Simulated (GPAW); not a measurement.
## Collinear magnetic orders of AlCr2 with GPAW

Aim: find out whether AlCr2 carries moments, and which collinear order costs least.

Method: PBE; plane waves with GPAW's PAW setups, scalar-relativistic, in GPAW 26.7.0.

Report form: the programs' logs are mostly left out.

## Step 1: The starting structure

The structure is tetragonal, space group I4/mmm (No. 139). Conventional cell: a = 2.931 Å, b = 2.931 Å, c = 8.626 Å, α = 90.00°, β = 90.00°, γ = 90.00°. Nearest to Al lie 10 Cr at 2.61 to 2.72 Å. Nearest to Cr lie 4 Cr at 2.36 Å and 5 Al at 2.61 to 2.72 Å. Farther neighbours are not listed.

As a file:

```cif
data_structure
_symmetry_space_group_name_H-M 'P 1'
_symmetry_Int_Tables_number 1
_cell_length_a 4.7849
_cell_length_b 4.7849
_cell_length_c 4.7849
_cell_angle_alpha 144.333
_cell_angle_beta 144.333
_cell_angle_gamma 51.330
_cell_volume 37.05
loop_
_atom_site_label
_atom_site_type_symbol
_atom_site_fract_x
_atom_site_fract_y
_atom_site_fract_z
_atom_site_occupancy
Al1 Al 0.00000 0.00000 0.00000 1
Cr2 Cr 0.31549 0.31549 0.00000 1
Cr3 Cr 0.68451 0.68451 0.00000 1
```

The cell comes from a database of computed structures and need not be the stable phase.

## Step 2: Order 1, typed as ferro ++

The parallel start comes first: it fits the smallest cell, keeps the most symmetry and shows whether parallel moments form.

Input file order1.py:

```python
import json
import numpy as np
from ase import Atoms
from ase.parallel import paropen, parprint
from gpaw import GPAW

atoms = Atoms(['Al', 'Cr', 'Cr'],
    cell=[[-1.46538967, 1.46538967, 4.31284226],
         [1.46538967, -1.46538967, 4.31284226],
         [1.46538967, 1.46538967, -4.31284226]],
    scaled_positions=[[0.0, 0.0, 0.0],
         [0.31549273, 0.31549273, 0.0],
         [0.68450727, 0.68450727, 0.0]],
    pbc=True,
    magmoms=[0.0, 2.5, 2.5])
atoms.calc = GPAW(mode={'name': 'pw', 'ecut': 550},
    xc='PBE',
    kpts={'size': (14, 14, 14), 'gamma': True},
    occupations={'name': 'fermi-dirac', 'width': 0.05},
    convergence={'density': 1e-05, 'energy': 1e-05},
    maxiter=200,
    symmetry={'tolerance': 1e-4},
    txt='order1.txt')
e = atoms.get_potential_energy(force_consistent=True)
res = {'free_energy': e, 'energy_sigma0': atoms.get_potential_energy(), 'fermi_energy': atoms.calc.get_fermi_level()}
res['moments'] = atoms.get_magnetic_moments().tolist()
res['total'] = atoms.get_magnetic_moment()
parprint('site moments (muB):', np.round(res['moments'], 3))
parprint(f"total moment: {res['total']:.3f} muB")
parprint(f'free energy: {e:.6f} eV')
atoms.calc.write('order1.gpw')
with paropen('results.json', 'w') as f:
    json.dump(res, f)
```

Command:

```sh
> OMP_NUM_THREADS=1 mpirun -n 4 gpaw python order1.py > order1.log
```

Run time: 2.3 min. Hardware: 4 MPI ranks of Arm Neoverse V1, shared host; peak memory 0.96 GiB; 9.2 min of CPU time.

The program warns that the cell vectors are strongly skewed. A reduced cell would be the safer input.

The spin moment in the augmentation sphere vanishes on all atoms.

Numbers from this step:

| Quantity | Value |
| --- | --- |
| final state | non-magnetic |

After 16 cycles the seed has died away: no moment is left.

## Step 3: Start 2: antiferro +-

Another pattern of signs weighs the neighbour shells otherwise.

order2.py is the script of step 2 with these lines changed:

```diff
@@ -14,3 +14,3 @@
     pbc=True,
-    magmoms=[0.0, 2.5, 2.5])
+    magmoms=[0.0, 2.5, -2.5])
 atoms.calc = GPAW(mode={'name': 'pw', 'ecut': 550},
@@ -22,3 +22,3 @@
     symmetry={'tolerance': 1e-4},
-    txt='order1.txt')
+    txt='order2.txt')
 e = atoms.get_potential_energy(force_consistent=True)
@@ -30,3 +30,3 @@
 parprint(f'free energy: {e:.6f} eV')
-atoms.calc.write('order1.gpw')
+atoms.calc.write('order2.gpw')
 with paropen('results.json', 'w') as f:
```

Command:

```sh
> OMP_NUM_THREADS=1 mpirun -n 4 gpaw python order2.py > order2.log
```

Wall time 2.8 min (4 MPI ranks); peak memory 0.94 GiB; 11 min of CPU time.

The spin moment in the augmentation sphere vanishes on all atoms.

Read from the output:

```
final state : non-magnetic
```

It ends in the same state without moments as the first start; the 9.1e-7 meV between them is numerical noise.

## Step 4: Start 3: no spin polarisation

This run holds no moments, which gives a state to set the others against.

nospin.py is the script of step 3 with these lines changed:

```diff
@@ -13,4 +13,3 @@
          [0.68450727, 0.68450727, 0.0]],
-    pbc=True,
-    magmoms=[0.0, 2.5, -2.5])
+    pbc=True)
 atoms.calc = GPAW(mode={'name': 'pw', 'ecut': 550},
@@ -22,11 +21,7 @@
     symmetry={'tolerance': 1e-4},
-    txt='order2.txt')
+    txt='nospin.txt')
 e = atoms.get_potential_energy(force_consistent=True)
 res = {'free_energy': e, 'energy_sigma0': atoms.get_potential_energy(), 'fermi_energy': atoms.calc.get_fermi_level()}
-res['moments'] = atoms.get_magnetic_moments().tolist()
-res['total'] = atoms.get_magnetic_moment()
-parprint('site moments (muB):', np.round(res['moments'], 3))
-parprint(f"total moment: {res['total']:.3f} muB")
 parprint(f'free energy: {e:.6f} eV')
-atoms.calc.write('order2.gpw')
+atoms.calc.write('nospin.gpw')
 with paropen('results.json', 'w') as f:
```

Command:

```sh
> OMP_NUM_THREADS=1 mpirun -n 4 gpaw python nospin.py > nospin.log
```

The job ended after 59 s (4 MPI ranks; peak memory 0.81 GiB).

Read from the output:

| Property | Result |
| --- | --- |
| final state | non-magnetic (no spin polarisation) |

It ends in the same state without moments as the first start; the 1.5e-7 meV between them is numerical noise.

## Step 5: Ranking

These are free energies at a smearing of 0.05 eV, so its entropy term is in the differences. They are divided by the number of seeded atoms, so that cells of unlike size compare.

Orders:

```csv
start,final state,typed order kept,energy over the lowest (meV a seeded atom),largest site moment (μB),net moment (μB a primitive cell),mesh matched,CPU time (s)
ferro ++,non-magnetic,no,0,0,0,yes,551.6
antiferro +-,non-magnetic,no,0,0,0,yes,673.3
no spin polarisation,non-magnetic,-,0,0,0,yes,236.5
```

## Step 6: What came out

```yaml
lowest_state_found: non-magnetic (typed ferro ++)
largest_site_moment: 0 μB
```

**Reading.** The lowest state carries no moment above 0.15 μB, and no start kept one. This is the lowest of 3 finished starts, no proof of the ground state.

[Logs and program files are shortened in this print: banners, set-up blocks, solver, clock and traceback lines can be left out without a mark of their own.]

[Logs are printed without paths, hosts, clocks, repeated set-up lines and the standing remarks that a program may print on its own settings, such as how far it seeks lower states.]

[Hosts, paths, dates, database ids (printed as entryN), source tags and the programs' standing remarks are cut or masked in the printed files.]

[Where a cell is said to come from a database of computed structures, the database is the Materials Project.]
